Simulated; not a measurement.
# Quasiparticle gap of WO3 (P4/nmm), part 2 of 2

How far does one-shot GW move the HSE06 gap of WO3 (P4/nmm)?

HSE06, then G0W0 on it, plane waves, PAW. Known limits of the many-body steps: finite bands, screening cutoff and k mesh; no spin-orbit coupling in G0W0.

So far. Step 2 (The starting point: HSE06): Over mesh and listed points the gap is 1.749 eV, from k = (0.000, 0.000, 0.500) to k = Γ. The least direct gap found is 1.756 eV, at k = Γ.

The database entry behind the starting cell lists a temperature of 1200 K, so it need not match the best structure at ambient conditions.

In doubt: masses and optical values from hybrid runs of this build are listed as unsure (step 3), which bears on the screening that GW takes from such a start.

## 3. The quasiparticle correction

G0W0 replaces the xc potential by a self-energy built once from the orbitals of the start. Levels are corrected in the window of bands that the input names, at points of the mesh.

This step: G0W0 on HSE06, plane waves, PAW.

Input file input.yaml:

```yaml
crystal:
  lattice:
    - [5.3031, 0.0, 0.0]
    - [0.0, 5.3031, 0.0]
    - [0.0, 0.0, 3.9348]
  atoms:
    - { symbol: W, position: [0.5, 0.0, 0.9336] }
    - { symbol: W, position: [0.0, 0.5, 0.0664] }
    - { symbol: O, position: [0.25, 0.75, 0.0] }
    - { symbol: O, position: [0.75, 0.75, 0.0] }
    - { symbol: O, position: [0.75, 0.25, 0.0] }
    - { symbol: O, position: [0.25, 0.25, 0.0] }
    - { symbol: O, position: [0.5, 0.0, 0.494] }
    - { symbol: O, position: [0.0, 0.5, 0.506] }
kpoints:
  mp_grid: { grid: [4, 4, 4] }
hamiltonian:
  xc: hse06
scf:
  occupations: { method: fixed }
gw:
  n_empty_bands: 993
  ecut_chi: 250.0
  qp_bands: [v2, c2]
  qp_kpoints: band_edges
  screening: { model: contour_deformation }
```

On the command line:

```bash
dft run input.yaml --threads 3 --pin off --max-ram 64512MiB --backend cuda --events-out ev --progress --plain --runs-dir out --devices 1 --max-vram 24GiB  # rebuilt from the run's record
```

Numbers of over 12 decimals in the logs are rounded to 6 here.

What it wrote:

```text
GPUs: using 1 of 1 available (devices: 1).
[...]
GPU FFT provider: cuFFT
GPU libraries: cuBLAS 13.8.1, cuFFT 12.4.0, cuSOLVER 12.3.2
Crystal: 8 atoms, lattice volume = 110.658 Å³
Basis set: ecut = 420 eV, 2141 PW (Γ)
Bands: 40, of which v1, the nominal top of the filled ones, is band 32 counted from 1 (31 counted from 0)
Symmetry: 16 space group operations
[...]
k-points: 18 of 64
[...]
GPU buffer pool allocated for 34992 grid points (all kernels)
[...]
SCF iter   1: F=—  HF=-24176.694893 eV  |F-HF|=—  |Δ(HF+E_count)|=         —  Δρ=5.78e-3  dr2=4.21e-2  ethr=1.77e-3  ⟨swp⟩=6.3  Hψ=3182  notcnv=0
[...]
SCF iter   5: F=-24176.689421 eV  HF=-24176.689423 eV  |F-HF|=2.15e-6  |Δ(HF+E_count)|=   7.88e-5  Δρ=2.10e-4  dr2=2.77e-5  ethr=8.88e-7  ⟨swp⟩=3.0  Hψ=1695  notcnv=0
SCF 1 stopped early in 5 iterations: F = -24176.689421 eV  dr2 = 2.77e-5
[...]
GPU FFT provider: cuFFT
GPU libraries: cuBLAS 13.8.1, cuFFT 12.4.0, cuSOLVER 12.3.2
[...]
GPU buffer pool allocated for 34992 grid points (all kernels)
[...]
Frozen-core exchange: fock
SCF iter   1: F=—  HF=-24176.581696 eV  |F-HF|=—  |Δ(HF+E_count)|=         —  Δρ=1.69e-2  dr2=5.16e-1  ethr=4.32e-7  ⟨swp⟩=7.2  Hψ=3877  notcnv=0
[...]
SCF iter   7: F=-24176.465551 eV  HF=-24176.465559 eV  |F-HF|=7.85e-6  |Δ(HF+E_count)|=   3.02e-5  Δρ=1.49e-4  dr2=1.79e-5  ethr=1.93e-7  ⟨swp⟩=2.0  Hψ=1584  notcnv=0
SCF 2 stopped early in 7 iterations: F = -24176.465551 eV  dr2 = 1.79e-5
hybrid outer 1: dexx = +3.312e-2 eV, tail = 9.08e-5 eV
GPU FFT provider: cuFFT
GPU libraries: cuBLAS 13.8.1, cuFFT 12.4.0, cuSOLVER 12.3.2
GPU buffer pool allocated for 34992 grid points (all kernels)
[...]
Frozen-core exchange: fock
SCF iter   1: F=—  HF=-24176.465122 eV  |F-HF|=—  |Δ(HF+E_count)|=         —  Δρ=1.30e-4  dr2=1.85e-5  ethr=7.09e-7  ⟨swp⟩=2.7  Hψ=1604  notcnv=0
[...]
SCF iter   4: F=-24176.465120 eV  HF=-24176.465120 eV  |F-HF|=2.36e-9  |Δ(HF+E_count)|=   4.42e-8  Δρ=2.05e-6  dr2=7.19e-9  ethr=2.40e-10  ⟨swp⟩=3.0  Hψ=1701  notcnv=0
SCF 3 converged in 4 iterations: F = -24176.465120 eV  dr2 = 7.19e-9
[...]
NSCF: frozen V_eff on 18 k-points
Exchange-term sweep: 0 of 18 (spin, k) points
Exchange-term sweep: 1 of 18 (spin, k) points
Exchange-term sweep: 2 of 18 (spin, k) points
Exchange-term sweep: 3 of 18 (spin, k) points
Exchange-term sweep: 4 of 18 (spin, k) points
Exchange-term sweep: 5 of 18 (spin, k) points
Exchange-term sweep: 6 of 18 (spin, k) points
Exchange-term sweep: 7 of 18 (spin, k) points
Exchange-term sweep: 8 of 18 (spin, k) points
Exchange-term sweep: 9 of 18 (spin, k) points
Exchange-term sweep: 10 of 18 (spin, k) points
Exchange-term sweep: 11 of 18 (spin, k) points
Exchange-term sweep: 12 of 18 (spin, k) points
Exchange-term sweep: 13 of 18 (spin, k) points
Exchange-term sweep: 14 of 18 (spin, k) points
Exchange-term sweep: 15 of 18 (spin, k) points
Exchange-term sweep: 16 of 18 (spin, k) points
Exchange-term sweep: 17 of 18 (spin, k) points
Exchange-term sweep: 18 of 18 (spin, k) points
G₀W₀ screening: q 1/18
[... further progress lines ...]
[...]
Free energy (F): -24176.465120 eV
Frozen-core exchange: fock
[...]
Internal energy: -24176.465120 eV  (E = F + TS)
E sigma→0 (E₀):  -24176.465120 eV
Fermi energy:    5.151105 eV
[...]
--- Band table (eV; the first three rows and the last of 18) ---
  k-point 0: bands = [... 28 lower, 3.7972, 3.9482, 3.9482, 5.1437, 6.8996, 7.9728, 7.9728, 11.4603]
  k-point 1: bands = [... 28 lower, 3.9023, 4.0880, 4.0880, 5.1477, 6.9087, 9.2508, 9.2508, 11.9831]
  k-point 2: bands = [... 28 lower, 3.9322, 4.7444, 4.7444, 5.1511, 6.9169, 10.4538, 10.4538, 12.0945]
  k-point 17: bands = [... 28 lower, 3.1302, 3.1302, 4.7092, 4.7092, 10.4862, 10.4862, 10.6933, 10.6933]
  guard bands above this table: 4 of the run's 40 bands. The solve was not asked for them (output.publish_guard_bands: true or output.eigenvalues: true publishes all)
--- G₀W₀: contour deformation, 7 samples at zero and on the imaginary axis and 1 off it, 64 q-points, 993 empty bands' worth ---
  eigenvalues of the whole cell's RPA ε∞ on this k-mesh (on a slab, of 1 + 4πα/V) = 3.6654, 5.2988, 5.2988; static W/v taken at q = 0 is 0.219124
  bands read: the sum over 1025 bands ends inside a degenerate multiplet in 9 slots, whose members it reads at an even weight; the widest, k=6: bands 1025 to 1026 (counted from 1) at 1/2 each
  gw.qp_kpoints: band_edges: 10 of 18 stored k-points solved, in 1 pass; an edge of the gap read off the rows below is read off those points alone
    valence top: of the k-points left out ik 14 came nearest to being solved in a further pass, in band 32 (counted from 1, as in the quasiparticle table): it holds the edge there only if its correction is more favourable than any solved in that band by at least 0.541 eV; those differ by 0.087 eV
    conduction bottom: of the k-points left out ik 12 came nearest to being solved in a further pass, in band 33 (counted from 1, as in the quasiparticle table): it holds the edge there only if its correction is more favourable than any solved in that band by at least 1.752 eV; those differ by 0.219 eV
    ik  band        ε_KS         Σx   Σc(E_QP)       V_xc       Z   E_QP_lin       E_QP  E_QP is
     0    31      3.9482   -25.9844     3.8310   -22.1796  0.7423     3.9743     3.9743  root
     0    32      5.1437   -26.5001     3.9833   -22.6067  0.7415     5.2335     5.2337  root
     0    33      6.8996   -15.0218    -4.2348   -19.4717  0.8104     7.1152     7.1148  root
     0    34      7.9728   -15.1490    -4.0987   -19.6127  0.8027     8.3392     8.3379  root
     1    31      4.0880   -25.6858     3.9119   -21.7744  0.7400     4.0885     4.0885  root
     1    32      5.1477   -26.5114     3.9861   -22.6156  0.7415     5.2378     5.2380  root
     1    33      6.9087   -15.0102    -4.2417   -19.4664  0.8103     7.1236     7.1232  root
     1    34      9.2508   -16.1052    -4.2506   -20.7652  0.7873     9.6623     9.6602  root
     2    31      4.7444   -26.3506     3.8825   -22.4803  0.7449     4.7567     4.7567  root
     2    32      5.1511   -26.5225     3.9880   -22.6257  0.7415     5.2422     5.2423  root
     2    33      6.9169   -14.9933    -4.2477   -19.4545  0.8103     7.1308     7.1304  root
     2    34     10.4538   -16.8844    -4.5730   -21.8934  0.7698    10.8929    10.8899  root
     3    31      3.9197   -25.5988     3.9626   -21.6809  0.7343     3.9642     3.9643  root
     3    32      4.8506   -26.2396     3.9989   -22.3179  0.7397     4.9277     4.9279  root
     3    33      8.1274   -15.8834    -4.0960   -20.2530  0.7937     8.4019     8.4010  root
     3    34      8.5034   -15.4895    -4.1337   -19.9975  0.7970     8.8793     8.8777  root
     4    31      4.1169   -25.7437     3.9478   -21.8057  0.7391     4.1268     4.1268  root
     4    32      4.8568   -26.2590     4.0047   -22.3324  0.7396     4.9347     4.9348  root
     4    33      8.1253   -15.8360    -4.1079   -20.2154  0.7939     8.3977     8.3968  root
     4    34      9.5390   -15.9153    -4.3744   -20.6796  0.7856     9.9309     9.9289  root
     5    31      4.6693   -26.2973     3.9005   -22.4077  0.7444     4.6803     4.6803  root
     5    32      4.8566   -26.2641     4.0121   -22.3309  0.7395     4.9354     4.9356  root
     5    33      8.1294   -15.8148    -4.1142   -20.1992  0.7939     8.4004     8.3996  root
     5    34     10.6209   -16.6068    -4.6883   -21.7024  0.7693    11.0310    11.0282  root
     9    31      3.5945   -26.0215     4.0280   -21.9993  0.7408     3.6002     3.6002  root
     9    32      4.4186   -25.7593     3.9818   -21.8321  0.7371     4.4733     4.4733  root
     9    33      8.0519   -15.2767    -4.0918   -19.7399  0.8012     8.4247     8.4233  root
     9    34      9.0088   -16.4376    -4.2061   -20.9473  0.7807     9.3137     9.3124  root
    11    31      4.4503   -25.8508     4.0304   -21.8798  0.7367     4.5096     4.5097  root
    11    32      4.7185   -26.3454     3.9007   -22.4531  0.7448     4.7270     4.7270  root
    11    33      9.0018   -16.3405    -4.2188   -20.8578  0.7812     9.3016     9.3004  root
    11    34     10.4680   -16.8819    -4.5858   -21.9021  0.7695    10.9054    10.9024  root
    15    31      3.5427   -26.1677     4.0040   -22.1675  0.7415     3.5466     3.5466  root
    15    32      3.5427   -26.1677     4.0040   -22.1675  0.7415     3.5466     3.5466  root
    15    33      8.1267   -15.3097    -4.1202   -19.8053  0.8003     8.5036     8.5021  root
    15    34      8.1267   -15.3097    -4.1202   -19.8053  0.8003     8.5036     8.5021  root
    17    31      4.7092   -26.3371     3.9061   -22.4382  0.7447     4.7165     4.7165  root
    17    32      4.7092   -26.3371     3.9061   -22.4382  0.7447     4.7165     4.7165  root
    17    33     10.4862   -16.8339    -4.5987   -21.8654  0.7695    10.9220    10.9190  root
    17    34     10.4862   -16.8339    -4.5987   -21.8654  0.7695    10.9220    10.9190  root
```

The job ended after 4.4 min (1 × NVIDIA H100 80GB HBM3 (shared by 3 runs) with 3 threads of AMD EPYC 7R13 (Zen 3), shared host; peak memory 4.8 GiB; 6.7 min of CPU time).

Numbers from this step:

- bands summed: 1025
- RPA ε∞ on this mesh (eigenvalues): 3.665, 5.299, 5.299
- plane waves in the screening matrix: 979
- q-points in the mesh: 64
- G0W0 gap over the corrected points: 1.872 eV
- k of the valence top: 0, 0, -0.5
- k of the conduction bottom: 0, 0, 0
- starting gap on the mesh: 1.749 eV
- Z at the valence top: 0.7415
- Z at the conduction bottom: 0.8104
- least direct G0W0 gap over the corrected points: 1.881 eV

Over 10 of 18 irreducible mesh points the G0W0 gap is 1.872 eV, from k = (0.000, 0.000, -0.500) to k = Γ. The HSE06 gap of this run on the mesh is 1.749 eV. The two states that bound the G0W0 gap lie that far apart at the start, so the correction of the gap is 1.872 − 1.749 = +0.123 eV.

Labels follow the order of the start: v1 is the top filled band, c1 the lowest empty one; levels that stay degenerate share a row, the window can cut a multiplet, doubted levels are not marked in this list, bands outside the window were not corrected, and the list may be a part of the corrected levels. Levels before and after the correction, in eV, zero at the valence-band top of each column:

```
       conduction bottom  valence top
HSE06               1.75         0.00
 G0W0               1.87         0.00
```

```
               level  occupation  energy (eV)
HSE06           Γ v2           2       -1.203
HSE06           Γ v1           2       -0.007
HSE06           Γ c1           0        1.749
HSE06           Γ c2           0        2.822
HSE06  (0 0 -0.5) v2           2       -0.407
HSE06  (0 0 -0.5) v1           2        0.000
HSE06  (0 0 -0.5) c1           0        1.766
HSE06  (0 0 -0.5) c2           0        5.303
 G0W0           Γ v2           2       -1.268
 G0W0           Γ v1           2       -0.009
 G0W0           Γ c1           0        1.872
 G0W0           Γ c2           0        3.096
 G0W0  (0 0 -0.5) v2           2       -0.486
 G0W0  (0 0 -0.5) v1           2        0.000
 G0W0  (0 0 -0.5) c1           0        1.888
 G0W0  (0 0 -0.5) c2           0        5.648
```

The parts of the quasiparticle energy for the two states that bound the G0W0 gap, in eV on the run's own scale (QP = start + Σx + Σc − Vxc, with Σc at the quasiparticle energy):

```
             edge                       k  band  start       Σx      Σc      Vxc      Z     QP
      valence top  (0.000, 0.000, -0.500)    32  5.151  −26.523   3.988  −22.626  0.742  5.242
conduction bottom                       Γ    33  6.900  −15.022  −4.235  −19.472  0.810  7.115
```

For a hybrid start, Vxc holds its share of exact exchange.

## 4. Side by side

Each gap is the least one over the points named; times are wall times on shared hosts, not benchmarks. A G0W0 time includes the run's own self-consistent start. Runs with listed points see these and the mesh alone, so an edge that moves elsewhere is missed. Symmetry makes (0.000, 0.000, 0.500) and (0.000, 0.000, -0.500) one point.

```
     level   mesh       files, cutoff  bands summed, screening                            points  gap (eV)             valence top  conduction bottom  least direct gap (eV)     time
     HSE06  4×4×4  soft_2 PAW, 420 eV                        -            mesh and listed points     1.749   (0.000, 0.000, 0.500)                  Γ                  1.756     22 s
G0W0@HSE06  4×4×4  soft_2 PAW, 420 eV             1025, 250 eV  10 of 18 irreducible mesh points     1.872  (0.000, 0.000, -0.500)                  Γ                  1.881  4.4 min
```

## 5. What came out

| Property | Result |
| --- | --- |
| HSE06 gap over mesh and listed points | 1.749 eV, from k = (0.000, 0.000, 0.500) to k = Γ |
| G0W0@HSE06 gap over 10 of 18 irreducible mesh points | 1.872 eV, from k = (0.000, 0.000, -0.500) to k = Γ |
| GW settings | 4×4×4 mesh, 993 empty bands, screening to 250 eV |
| known limits | finite bands, screening cutoff and k mesh; no spin-orbit coupling in G0W0 |

What this shows: Over 10 of 18 irreducible mesh points the G0W0 gap is 1.872 eV, from k = (0.000, 0.000, -0.500) to k = Γ. The HSE06 gap of this run on the mesh is 1.749 eV. The two states that bound the G0W0 gap lie that far apart at the start, so the correction of the gap is 1.872 − 1.749 = +0.123 eV. The valence state moves by 5.242 − 5.151 = +0.091 eV and the conduction state by 7.115 − 6.900 = +0.215 eV, on the run's own scale; how far single levels stand from their limit in bands is not shown. Both edges that HSE06 shows over mesh and listed points lie at k points where levels were corrected. Levels at other points were not corrected, so a lower G0W0 gap elsewhere in the zone is not ruled out. No second run with other bands and screening cutoff is shown, so the distance to the basis limit is not known. On another start, G0W0@LDA runs of this series (4×4×4 mesh, soft_2 PAW; not shown as steps) give 1.479 eV with 195 bands and 75 eV, 1.499 eV with 493 bands and 150 eV and 1.571 eV with 1025 bands and 250 eV. G0W0 on other starts in this series, not shown as steps and not all at these settings: 1.571 eV on LDA (4×4×4, soft_2 PAW, 1025 bands, 250 eV) and 2.092 eV on PBE0 (4×4×4, soft_2 PAW, 1025 bands, 250 eV). Two runs of this series at another level, not shown as steps, test spin-orbit coupling. LDA+SOC against LDA: 0.475 − 0.517 = −0.042 eV, with the same mesh, set of files (read in its fully relativistic form for the spin-orbit run) and cutoff, and both edges at the same k points. The spin-orbit run sees mesh and listed points alone, so its gap is an upper bound: the coupling can move an edge off these points, and the change over the zone, its sign included where it is small, is not known. What spin-orbit coupling does to the G0W0 levels was not computed, so no sum with the G0W0 gap is formed. The G0W0 runs are scalar-relativistic. No pair of G0W0 runs that differ in the mesh alone is shown (4×4×4 is a supercell whose nearest images lie 16 Å apart), so the error from the mesh is not known here. G0W0 is shown with one set of atomic data (soft_2 PAW), so the error from the files is not known here.

[Paths, hosts, dates, memory and timing lines, banners, echoed tables and standing remarks are left out of the program output.]

[Logs are printed without paths, hosts, clocks, repeated set-up lines and the standing remarks that a program may print on its own settings, such as how far it seeks lower states.]

[Runs of the session that timed out or met a known fault of the program may be left out.]

[Cells called generated may have been cut or substituted from an entry of the Crystallography Open Database or the Materials Project.]

[Hosts, paths, dates, database ids (printed as entryN), source tags and the programs' standing remarks are cut or masked in the printed files.]

[Where an RPA ε∞ is given, it is that of the G0W0 mesh and is not shown converged in it. Names of k-points follow the symmetry that the program found, which can be lower than the space group named. Band edges on a path are those of the sampled points; other points can move an edge, and change direct to indirect where valleys lie close.]

[Hybrid gaps are those of their k-mesh and are not shown converged in it.]
